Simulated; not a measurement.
# The substitutional impurity Br_O in ZnO (P6_3mc) at charge −1

Wanted: the geometry of Br_O at charge −1 in ZnO (P6_3mc), and the states that it brings. We take a cell of 72 host atoms with 1 O taken out and 1 Br put in.

Method: plane-wave PAW DFT, r2SCAN; relaxation and single points of a defect supercell at fixed charge in a uniform background.

### 1. The structure

The cell holds 72 atoms: 36 Zn, 35 O and 1 Br. Cell: a = 9.705 Å, b = 9.705 Å, c = 10.424 Å, α = 90.0°, β = 90.0°, γ = 120.0°. It derives from ZnO (space group P6_3mc). Nearest the centre at fractional (0.556, 0.444, 0.440): Br35 at 0.00 Å, Zn30 at 1.97 Å, Zn62 at 1.97 Å, Zn38 at 1.97 Å, Zn33 at 1.98 Å, O32 at 3.21 Å, O28 at 3.21 Å, O64 at 3.21 Å. The cell carries charge −1.

Known beforehand: the electronic dielectric constant, (5.30, 5.30, 5.34), and the static one, (10.07, 10.07, 10.93), from a response run on this crystal (DFPT, PBEsol) at that run's own cell.

The cell's shortest repeat is 9.7 Å.

### 2. Geometry, r2SCAN

Random displacements of about 0.05 Å break the site symmetry at the start, so that the relaxation can reach a distorted minimum if there is one. Forces are taken at one point at (¼, ¼, ¼). The cell holds 1 electron more than the neutral one, with a uniform background that keeps it neutral on the whole.

qm1.relax/input.yaml

```yaml
crystal:
  lattice:
    - [9.70468648, 0.0, 0.0]
    - [-4.85234324, 8.40450503, 0.0]
    - [0.0, 0.0, 10.424417]
  atoms:
    - { symbol: Zn, position: [0.22222222, 0.11111111, 0.25020876] }
    - { symbol: Zn, position: [0.11111111, 0.22222222, 0.00020876] }
    - { symbol: O, position: [0.22222222, 0.11111111, 0.43994624] }
    - { symbol: O, position: [0.11111111, 0.22222222, 0.18994624] }
    - { symbol: Zn, position: [0.22222222, 0.11111111, 0.75020876] }
    - { symbol: Zn, position: [0.11111111, 0.22222222, 0.50020876] }
    - { symbol: O, position: [0.22222222, 0.11111111, 0.93994624] }
    - { symbol: O, position: [0.11111111, 0.22222222, 0.68994624] }
    - { symbol: Zn, position: [0.22222222, 0.44444444, 0.25020876] }
    - { symbol: Zn, position: [0.11111111, 0.55555556, 0.00020876] }
    - { symbol: O, position: [0.22222222, 0.44444444, 0.43994624] }
    - { symbol: O, position: [0.11111111, 0.55555556, 0.18994624] }
    - { symbol: Zn, position: [0.22222222, 0.44444444, 0.75020876] }
    - { symbol: Zn, position: [0.11111111, 0.55555556, 0.50020876] }
    - { symbol: O, position: [0.22222222, 0.44444444, 0.93994624] }
    - { symbol: O, position: [0.11111111, 0.55555556, 0.68994624] }
    - { symbol: Zn, position: [0.22222222, 0.77777778, 0.25020876] }
    - { symbol: Zn, position: [0.11111111, 0.88888889, 0.00020876] }
    - { symbol: O, position: [0.22222222, 0.77777778, 0.43994624] }
    - { symbol: O, position: [0.11111111, 0.88888889, 0.18994624] }
    - { symbol: Zn, position: [0.22222222, 0.77777778, 0.75020876] }
    - { symbol: Zn, position: [0.11111111, 0.88888889, 0.50020876] }
    - { symbol: O, position: [0.22222222, 0.77777778, 0.93994624] }
    - { symbol: O, position: [0.11111111, 0.88888889, 0.68994624] }
    - { symbol: Zn, position: [0.55555556, 0.11111111, 0.25020876] }
    - { symbol: Zn, position: [0.44444444, 0.22222222, 0.00020876] }
    - { symbol: O, position: [0.55555556, 0.11111111, 0.43994624] }
    - { symbol: O, position: [0.44444444, 0.22222222, 0.18994624] }
    - { symbol: Zn, position: [0.55555556, 0.11111111, 0.75020876] }
    - { symbol: Zn, position: [0.44444444, 0.22222222, 0.50020876] }
    - { symbol: O, position: [0.55555556, 0.11111111, 0.93994624] }
    - { symbol: O, position: [0.44444444, 0.22222222, 0.68994624] }
    - { symbol: Zn, position: [0.55555556, 0.44444444, 0.25020876] }
    - { symbol: Zn, position: [0.44444444, 0.55555556, 0.00020876] }
    - { symbol: Br, position: [0.55555556, 0.44444444, 0.43994624] }
    - { symbol: O, position: [0.44444444, 0.55555556, 0.18994624] }
    - { symbol: Zn, position: [0.55555556, 0.44444444, 0.75020876] }
    - { symbol: Zn, position: [0.44444444, 0.55555556, 0.50020876] }
    - { symbol: O, position: [0.55555556, 0.44444444, 0.93994624] }
    - { symbol: O, position: [0.44444444, 0.55555556, 0.68994624] }
    - { symbol: Zn, position: [0.55555556, 0.77777778, 0.25020876] }
    - { symbol: Zn, position: [0.44444444, 0.88888889, 0.00020876] }
    - { symbol: O, position: [0.55555556, 0.77777778, 0.43994624] }
    - { symbol: O, position: [0.44444444, 0.88888889, 0.18994624] }
    - { symbol: Zn, position: [0.55555556, 0.77777778, 0.75020876] }
    - { symbol: Zn, position: [0.44444444, 0.88888889, 0.50020876] }
    - { symbol: O, position: [0.55555556, 0.77777778, 0.93994624] }
    - { symbol: O, position: [0.44444444, 0.88888889, 0.68994624] }
    - { symbol: Zn, position: [0.88888889, 0.11111111, 0.25020876] }
    - { symbol: Zn, position: [0.77777778, 0.22222222, 0.00020876] }
    - { symbol: O, position: [0.88888889, 0.11111111, 0.43994624] }
    - { symbol: O, position: [0.77777778, 0.22222222, 0.18994624] }
    - { symbol: Zn, position: [0.88888889, 0.11111111, 0.75020876] }
    - { symbol: Zn, position: [0.77777778, 0.22222222, 0.50020876] }
    - { symbol: O, position: [0.88888889, 0.11111111, 0.93994624] }
    - { symbol: O, position: [0.77777778, 0.22222222, 0.68994624] }
    - { symbol: Zn, position: [0.88888889, 0.44444444, 0.25020876] }
    - { symbol: Zn, position: [0.77777778, 0.55555556, 0.00020876] }
    - { symbol: O, position: [0.88888889, 0.44444444, 0.43994624] }
    - { symbol: O, position: [0.77777778, 0.55555556, 0.18994624] }
    - { symbol: Zn, position: [0.88888889, 0.44444444, 0.75020876] }
    - { symbol: Zn, position: [0.77777778, 0.55555556, 0.50020876] }
    - { symbol: O, position: [0.88888889, 0.44444444, 0.93994624] }
    - { symbol: O, position: [0.77777778, 0.55555556, 0.68994624] }
    - { symbol: Zn, position: [0.88888889, 0.77777778, 0.25020876] }
    - { symbol: Zn, position: [0.77777778, 0.88888889, 0.00020876] }
    - { symbol: O, position: [0.88888889, 0.77777778, 0.43994624] }
    - { symbol: O, position: [0.77777778, 0.88888889, 0.18994624] }
    - { symbol: Zn, position: [0.88888889, 0.77777778, 0.75020876] }
    - { symbol: Zn, position: [0.77777778, 0.88888889, 0.50020876] }
    - { symbol: O, position: [0.88888889, 0.77777778, 0.93994624] }
    - { symbol: O, position: [0.77777778, 0.88888889, 0.68994624] }
  host:
    repeats: [3, 3, 2]
    atoms:
      - { symbol: Zn, position: [0.66666667, 0.33333333, 0.50041752] }
      - { symbol: Zn, position: [0.33333333, 0.66666667, 0.00041752] }
      - { symbol: O, position: [0.66666667, 0.33333333, 0.87989248] }
      - { symbol: O, position: [0.33333333, 0.66666667, 0.37989248] }
total_charge: -1
basis:
  ecutwfc: 500
  xc_grid: 2
hamiltonian:
  xc: r2scan
  pseudopotentials: { kind: paw, paw: { folder: soft_1 } }
kpoints:
  mp_grid: { grid: [1, 1, 1], shift: [0.25, 0.25, 0.25] }
scf:
  occupations: { method: fixed }
  max_iter: 100
output:
  forces: true
  charged_corrections:
    epsilon: [5.3, 5.3, 5.34]
    static_epsilon: [10.07, 10.07, 10.93]
    defect_position: [0.555556, 0.444444, 0.439946]
relax:
  f_tol: 0.02
  max_steps: 80
  random_displacement: { amplitude: 0.05, seed: 8705 }
checkpoint:
  write: "../qm1.relax.run"
  compress: false
  write_wavefunctions: true
  write_every: 100000
```

On the command line:

```console
$ dft run input.yaml --threads 4 --pin off --max-ram 15073MiB --backend cpu --events-out ev --progress --plain --runs-dir out
```

Numbers of over 12 decimals in the logs are rounded to 6 here.

Output:

```text
[... repeated set-up lines and file paths are left out, and long positions are rounded to six places ...]
Engine: dft, aarch64-unknown-linux-gnu
Pseudopotentials: kind: paw
Pseudopotential: Zn, paw, valence charge 12, recommended cutoff 500 eV (meta_gga), soft_1/Zn.paw
Pseudopotential: O, paw, valence charge 6, recommended cutoff 500 eV (meta_gga), soft_1/O.paw
Pseudopotential: Br, paw, valence charge 7, recommended cutoff 500 eV (meta_gga), soft_1/Br.paw
Functional definition: r2SCAN
  parameter k0 = 0.174
  parameter k1 = 0.065
  parameter a1 = 4.9479
  exchange = r2scan_x(k0 = k0, k1 = k1, a1 = a1)
  correlation = r2scan_c
Crystal: 72 atoms, lattice volume = 850.248 Å³
Basis set: ecut = 500 eV, 21561 PW (Γ), exchange–correlation on 144×144×160 points (8 copies of the dense FFT grid, shifted against one another)
Bands: 397, of which v1, the nominal top of the filled ones, is band 325 counted from 1 (324 counted from 0)
Symmetry: 1 space group operations
k-points: 1
Non-local potential: Zn, projectors of the file, l = 0: 2, l = 1: 2, l = 2: 3, l = 3: 1
Non-local potential: O, projectors of the file, l = 0: 2, l = 1: 2, l = 2: 1
Non-local potential: Br, projectors of the file, l = 0: 2, l = 1: 2, l = 2: 2
PAW form: soft (Blöchl's): semilocal exchange-correlation on the pseudo side does not see the compensation charge
PAW frozen core: Zn, regenerated for the run's functional (the file was generated under x = pbe(κ = 0.804, μ = 0.219515), c = pbe(β = 0.066725))
PAW frozen core: O, regenerated for the run's functional (the file was generated under x = pbe(κ = 0.804, μ = 0.219515), c = pbe(β = 0.066725))
PAW frozen core: Br, regenerated for the run's functional (the file was generated under x = pbe(κ = 0.804, μ = 0.219515), c = pbe(β = 0.066725))
PAW one-centre angular grid: Zn, 590 points (default); XC on 160 Gauss nodes
PAW one-centre angular grid: O, 302 points (default); XC on 160 Gauss nodes
PAW one-centre angular grid: Br, 302 points (default); XC on 160 Gauss nodes
Initial density: superposition of atomic densities (chi_scale 0.1, normalization cell, long waves kept (reshape's long-wave potential 0.14 eV rms))
Initial wavefunctions: pseudopotential atomic-orbital guess
Functional: x = r2scan, c = r2scan; τ floored in thin density (d = 2e-4 eV/Å³)
SCF iter   1: F=—  HF=-142438.185758 eV  |F-HF|=—  |Δ(HF+E_count)|=         —  Δρ=1.15e-1  dr2=5.93e1  dr2_τ=1.58e0  ethr=3.10e-3  ⟨swp⟩=5.0  Hψ=1454  notcnv=0  defer=70
preconditioner: auto → Resta (q_TF=auto, 2.609 Å⁻¹)  ε∞=5.8  [insulator: Δε(μ)=0.866 eV  Ē_g=14.834 eV  n_scr=242 (ndim 8)  ℏωp=32.5 eV  f_vac=0.000  ε∞_Penn≈5.8]
SCF iter   2: F=—  HF=-142424.659407 eV  |F-HF|=—  |Δ(HF+E_count)|=    1.35e1  Δρ=2.83e-2  dr2=5.79e0  dr2_τ=2.86e-1  ethr=3.10e-3  ⟨swp⟩=3.0  Hψ=730  notcnv=0  defer=70
SCF iter   3: F=—  HF=-142424.035035 eV  |F-HF|=—  |Δ(HF+E_count)|=   6.24e-1  Δρ=2.05e-2  dr2=2.79e0  dr2_τ=6.83e-2  ethr=8.90e-4  ⟨swp⟩=2.0  Hψ=618  notcnv=0  defer=70
SCF iter   4: F=—  HF=-142424.032567 eV  |F-HF|=—  |Δ(HF+E_count)|=   2.47e-3  Δρ=7.61e-3  dr2=2.28e-1  dr2_τ=9.98e-3  ethr=4.29e-4  ⟨swp⟩=3.0  Hψ=623  notcnv=0  defer=70
SCF iter   5: F=—  HF=-142424.207410 eV  |F-HF|=—  |Δ(HF+E_count)|=   1.75e-1  Δρ=3.79e-3  dr2=1.00e-1  dr2_τ=5.19e-3  ethr=3.51e-5  ⟨swp⟩=3.0  Hψ=763  notcnv=0  defer=70
SCF iter   6: F=—  HF=-142424.173618 eV  |F-HF|=—  |Δ(HF+E_count)|=   3.38e-2  Δρ=1.42e-3  dr2=1.03e-2  dr2_τ=1.24e-4  ethr=1.54e-5  ⟨swp⟩=2.0  Hψ=641  notcnv=0  defer=70
SCF iter   7: F=—  HF=-142424.177584 eV  |F-HF|=—  |Δ(HF+E_count)|=   3.97e-3  Δρ=7.65e-4  dr2=3.24e-3  dr2_τ=2.68e-4  ethr=1.59e-6  ⟨swp⟩=2.0  Hψ=656  notcnv=0  defer=70
SCF iter   8: F=—  HF=-142424.177432 eV  |F-HF|=—  |Δ(HF+E_count)|=   1.52e-4  Δρ=2.89e-4  dr2=4.70e-4  dr2_τ=1.36e-5  ethr=4.98e-7  ⟨swp⟩=2.0  Hψ=619  notcnv=0  defer=70
SCF iter   9: F=—  HF=-142424.177462 eV  |F-HF|=—  |Δ(HF+E_count)|=   3.05e-5  Δρ=4.40e-5  dr2=1.56e-5  dr2_τ=7.58e-7  ethr=7.23e-8  ⟨swp⟩=2.0  Hψ=654  notcnv=0  defer=70
SCF iter  10: F=-142424.177461 eV  HF=-142424.177467 eV  |F-HF|=6.40e-6  |Δ(HF+E_count)|=   5.20e-6  Δρ=3.19e-5  dr2=5.62e-6  dr2_τ=4.55e-7  ethr=1.54e-9  ⟨swp⟩=4.0  Hψ=1376  notcnv=0
SCF 1 converged in 10 iterations: F = -142424.177461 eV  dr2 = 5.62e-6
  greatest PAW one-centre occupation: 0.987 electrons in one spin orbital (limit 2), on the Zn atom at site 61 (counted from 0), in its partial waves of l = 2
relax step   1: F+E_penalty+E_count = -142424.17746092 eV  Δ(F+E_penalty+E_count) = +0.000e0 eV  max|allowed force component| = 1.002e1 eV/Å  Δτ_max = 0.0000 Å  (10 SCF iters, dr2 threshold 1.00e-5 eV, accepted)
[... the SCF cycles and remarks between the steps are left out from here to the last step ...]
relax step   2: F+E_penalty+E_count = -142429.03420777 eV  Δ(F+E_penalty+E_count) = -4.857e0 eV  max|allowed force component| = 3.795e0 eV/Å  Δτ_max = 0.1999 Å  (7 SCF iters, dr2 threshold 1.00e-4 eV, accepted)
relax step   3: F+E_penalty+E_count = -142431.06376552 eV  Δ(F+E_penalty+E_count) = -2.030e0 eV  max|allowed force component| = 1.111e0 eV/Å  Δτ_max = 0.2000 Å  (7 SCF iters, dr2 threshold 1.00e-4 eV, accepted)
relax step   4: F+E_penalty+E_count = -142431.31013138 eV  Δ(F+E_penalty+E_count) = -2.464e-1 eV  max|allowed force component| = 5.758e-2 eV/Å  Δτ_max = 0.1776 Å  (6 SCF iters, dr2 threshold 1.00e-4 eV, accepted)
relax step   5: F+E_penalty+E_count = -142431.31016404 eV  Δ(F+E_penalty+E_count) = -3.266e-5 eV  max|allowed force component| = 5.799e-2 eV/Å  Δτ_max = 0.0000 Å  (6 SCF iters, accepted)
relax step   6: F+E_penalty+E_count = -142431.30820918 eV  Δ(F+E_penalty+E_count) = +1.955e-3 eV  max|allowed force component| = 1.152e-1 eV/Å  Δτ_max = 0.0449 Å  (8 SCF iters, rejected (line search))
SCF iter   1: F=—  HF=-142431.299251 eV  |F-HF|=—  |Δ(HF+E_count)|=         —  Δρ=1.54e-3  dr2=8.90e-3  dr2_τ=8.62e-2  ethr=1.47e-5  ⟨swp⟩=6.0  Hψ=905  notcnv=0  defer=70
SCF iter   2: F=—  HF=-142431.311907 eV  |F-HF|=—  |Δ(HF+E_count)|=   1.27e-2  Δρ=8.03e-4  dr2=2.02e-3  dr2_τ=9.53e-5  ethr=1.37e-6  ⟨swp⟩=3.0  Hψ=762  notcnv=0  defer=70
SCF iter   3: F=—  HF=-142431.312080 eV  |F-HF|=—  |Δ(HF+E_count)|=   1.73e-4  Δρ=2.15e-4  dr2=2.33e-4  dr2_τ=3.25e-5  ethr=3.10e-7  ⟨swp⟩=2.0  Hψ=634  notcnv=0  defer=69
SCF iter   4: F=—  HF=-142431.312093 eV  |F-HF|=—  |Δ(HF+E_count)|=   1.29e-5  Δρ=6.99e-5  dr2=2.63e-5  dr2_τ=4.46e-6  ethr=3.58e-8  ⟨swp⟩=2.0  Hψ=655  notcnv=0  defer=67
SCF iter   5: F=—  HF=-142431.312793 eV  |F-HF|=—  |Δ(HF+E_count)|=   7.00e-4  Δρ=2.57e-5  dr2=4.50e-6  dr2_τ=1.65e-7  ethr=4.05e-9  ⟨swp⟩=2.0  Hψ=654  notcnv=0  defer=67
SCF iter   6: F=—  HF=-142431.312796 eV  |F-HF|=—  |Δ(HF+E_count)|=   2.19e-6  Δρ=1.82e-5  dr2=1.77e-6  dr2_τ=7.80e-8  ethr=6.92e-10  ⟨swp⟩=2.0  Hψ=654  notcnv=0  defer=67
SCF iter   7: F=-142431.312795 eV  HF=-142431.312795 eV  |F-HF|=1.82e-8  |Δ(HF+E_count)|=   7.38e-7  Δρ=3.38e-6  dr2=5.72e-8  dr2_τ=3.00e-9  ethr=1.54e-11  ⟨swp⟩=3.0  Hψ=1684  notcnv=0
SCF 7 converged in 7 iterations: F = -142431.312795 eV  dr2 = 5.72e-8
relax step   7: F+E_penalty+E_count = -142431.31279480 eV  Δ(F+E_penalty+E_count) = -2.631e-3 eV  max|allowed force component| = 1.704e-2 eV/Å  Δτ_max = 0.0122 Å  (7 SCF iters, accepted)
NSCF: frozen V_eff on 1 k-points
the band table was solved once a step of the walk had ended and its energy, with any forces and stress, was formed, with the checks that follow a solve (1537 applications of the Hamiltonian). They found nothing against the state; [...]
iter 1 solved again at ethr=8.78e-12 eV; its pass at ethr=3.10e-3 eV (dr2=5.70e-8 eV) is discarded
SCF iter   1: F=—  HF=-142431.312795 eV  |F-HF|=—  |Δ(HF+E_count)|=         —  Δρ=3.38e-6  dr2=5.72e-8  dr2_τ=3.00e-9  ethr=8.78e-12  ⟨swp⟩=1.0  Hψ=1103  notcnv=0
SCF iter   2: F=-142431.312795 eV  HF=-142431.312795 eV  |F-HF|=5.59e-9  |Δ(HF+E_count)|=   2.06e-8  Δρ=1.92e-6  dr2=2.31e-8  dr2_τ=8.73e-10  ethr=8.78e-12  ⟨swp⟩=3.0  Hψ=1014  notcnv=0
SCF 8 converged in 2 iterations: F = -142431.312795 eV  dr2 = 2.31e-8
NSCF: frozen V_eff on 1 k-points
the band table was solved once a step of the walk had ended and its energy, with any forces and stress, was formed, with the checks that follow a solve (1114 applications of the Hamiltonian). They found nothing against the state; [...]
SCF converged after 2 iterations
Free energy (F): -142431.312795 eV
Harris-Foulkes:  -142431.312795 eV  (|F-HF|=5.59e-9)
Internal energy: -142431.312795 eV  (E = F + TS)
E sigma→0 (E₀):  -142431.312795 eV
Fermi energy:    9.735118 eV
--- Per-component energies (eV) ---
  E_band       = 987.438375
  E_kinetic    = 11343.738820
  E_local      = -80317.302126  (includes V_loc(G=0)·N_el)
  E_nonlocal   = 31811.386159
  E_hartree    = 30389.837346
  E_xc         = -5177.770984
  E_vxc        = -5530.909931  (∫ρ·V_xc dr)
  E_paw        = -77176.261864  (= ΣΔE_a)
  E_vpaw       = -17422.325647  (= ΣTr[D̂ρ^β])
  E_aug_tail   = 0.011298  (compensation charges beyond the density's cutoff)
  E_vtau       = 323.170645  (kinetic-family band-sum trace: ∫τ·v_τ [+ j·A + Jᵃ·Aᵃ] dr)
  E_ewald      = -53297.101104
  E_core_change = -7.850340  (= ΣΔE_core)
  E_smearing   = -0.000000  (= −TS)
  E_closure    = 0.000000  (closes the sum)
  E_deformation_potential = -14.338061  (in the stress; not in F)
  Σ components = -142431.312795   (vs F -142431.312795, Δ=0.00e0)
--- Forces (eV/Å), atoms counted from 1 ---
  atom   1  Zn     0.00202863     0.00151950    -0.00234135
  atom   2  Zn     0.00036326     0.00027480     0.00341190
  [... 25 atoms left out ...]
  atom  28  O     -0.00457534    -0.00301387    -0.00454039
  [... 1 atom left out ...]
  atom  30  Zn     0.00035402     0.00391142    -0.00188408
  [... 1 atom left out ...]
  atom  32  O     -0.00076387    -0.01318960     0.00174240
  atom  33  Zn     0.00269404    -0.00066007    -0.00296364
  [... 1 atom left out ...]
  atom  35  Br     0.00083102     0.00056333     0.00260589
  [... 2 atoms left out ...]
  atom  38  Zn     0.00199512    -0.00413080    -0.00440372
  [... 1 atom left out ...]
  atom  40  O     -0.01254964     0.00798192     0.00231764
  [... 19 atoms left out ...]
  atom  60  O      0.00096169     0.00191033    -0.00282477
  [... 1 atom left out ...]
  atom  62  Zn    -0.00385823     0.00128445     0.00364026
  [... 1 atom left out ...]
  atom  64  O      0.00930130     0.00402511    -0.00082562
  [... 8 atoms left out ...]
  max |Σ_I F_I| component: 1.85e-2 eV/Å
--- Charged-cell corrections in eV (Makov–Payne, q = -1.000 e, ε = [10.070, 10.070, 10.930]) ---
  F (periodic)     = -142431.312795  (uncorrected; the corrections below are reported, never added to it)
  E_corr1          = +0.209311  (monopole, q²α_M/2ε̄L, of the cell on which ε is isotropic)
  F Makov-Payne    = -142431.103484  (F + E_corr1; no measured alignment; for a localised charge, not one spread in a band: unchecked)
  no potential alignment in this run, which stands beside a crystal: run the host's input off dft write-host-input, and read the two finished runs by dft place-levels (neither reads a slab, a wire or a sheet, whose cell leaves a vacuum)
--- Band table (eV) ---
  k-point 0: bands = ["-11.9500", "-11.8362", "-11.8189", "-11.7633", [... 389 left out ...] "17.7389", "17.9252", "17.9782", "18.0149"]
--- Relaxed structure (7 steps of the walk, 6 accepted, 0 SCFs on fresh bases) ---
  F+E_penalty+E_count = -142431.31279480 eV   max|allowed force component| = 1.704e-2 eV/Å
  atoms:
    - { symbol: Zn, position: [0.222906, 0.111716, 0.248498] }
    - { symbol: Zn, position: [0.109579, 0.221729, 0.002930] }
    [... 25 atoms left out ...]
    - { symbol: O, position: [0.441512, 0.216529, 0.181687] }
    [... 1 atom left out ...]
    - { symbol: Zn, position: [0.420171, 0.173592, 0.518881] }
    [... 1 atom left out ...]
    - { symbol: O, position: [0.442948, 0.220112, 0.700124] }
    - { symbol: Zn, position: [0.555783, 0.445165, 0.193882] }
    [... 1 atom left out ...]
    - { symbol: Br, position: [0.556872, 0.445251, 0.434153] }
    [... 2 atoms left out ...]
    - { symbol: Zn, position: [0.420284, 0.580915, 0.518569] }
    [... 1 atom left out ...]
    - { symbol: O, position: [0.442843, 0.558005, 0.699947] }
    [... 19 atoms left out ...]
    - { symbol: O, position: [0.784515, 0.559650, 0.181338] }
    [... 1 atom left out ...]
    - { symbol: Zn, position: [0.828508, 0.581236, 0.519006] }
    [... 1 atom left out ...]
    - { symbol: O, position: [0.780912, 0.558001, 0.700031] }
    [... 8 atoms left out ...]
```

It took 4.3 min on 4 threads of Arm Neoverse V1, shared host; peak memory 2.9 GiB; 17 min of CPU time.

Step by step:

```tsv
step	energy less that of the first step (eV)	largest force component (eV/Å)
1	0.0000	10.0224
2	-4.8567	3.7952
3	-6.8863	1.1114
4	-7.1327	0.0576
5	-7.1327	0.0580
6	-7.1307	0.1152
7	-7.1353	0.0170
```

Relaxation step 6 was tried and not accepted.

The atoms that moved most (Å, from the sites as typed, ahead of the random displacement, the mean shift of all atoms taken out):

```tsv
atom	dx	dy	dz	length
Zn33	-0.002	0.000	-0.588	0.588
Zn62	0.367	0.209	0.195	0.465
Zn30	0.000	-0.415	0.193	0.458
Zn38	-0.358	0.207	0.190	0.455
Zn58	0.061	0.031	-0.101	0.122
Zn26	0.002	-0.071	-0.098	0.121
Zn34	-0.056	0.031	-0.101	0.119
O32	-0.005	-0.024	0.105	0.108
```

The largest force component ends at 0.0170 eV/Å, within the tolerance of 0.02 eV/Å. The energy fell by 7.14 eV, counted from the randomly displaced start.

Neighbours of Br35 at the end:

```tsv
atom	distance (Å)
Zn30	2.448
Zn62	2.448
Zn38	2.452
Zn33	2.505
O60	3.257
O28	3.259
O36	3.265
O67	3.268
O59	3.268
O27	3.269
O43	3.273
O3	3.274
O11	3.277
Zn37	3.323
```

(Part 1 of 2 ends here.)

[Logs are printed without paths, hosts, clocks, repeated set-up lines and the standing remarks that a program may print on its own settings, such as how far it seeks lower states.]

[Hosts, paths, dates, database ids (printed as entryN), source tags and the programs' standing remarks are cut or masked in the printed files.]

[A defect's name tells the site on which it was built; relaxed atoms can leave that site.]

[For some hosts the program warned that the k-mesh of the response run may be too coarse for force constants and the static dielectric constant; such warnings are not shown here.]
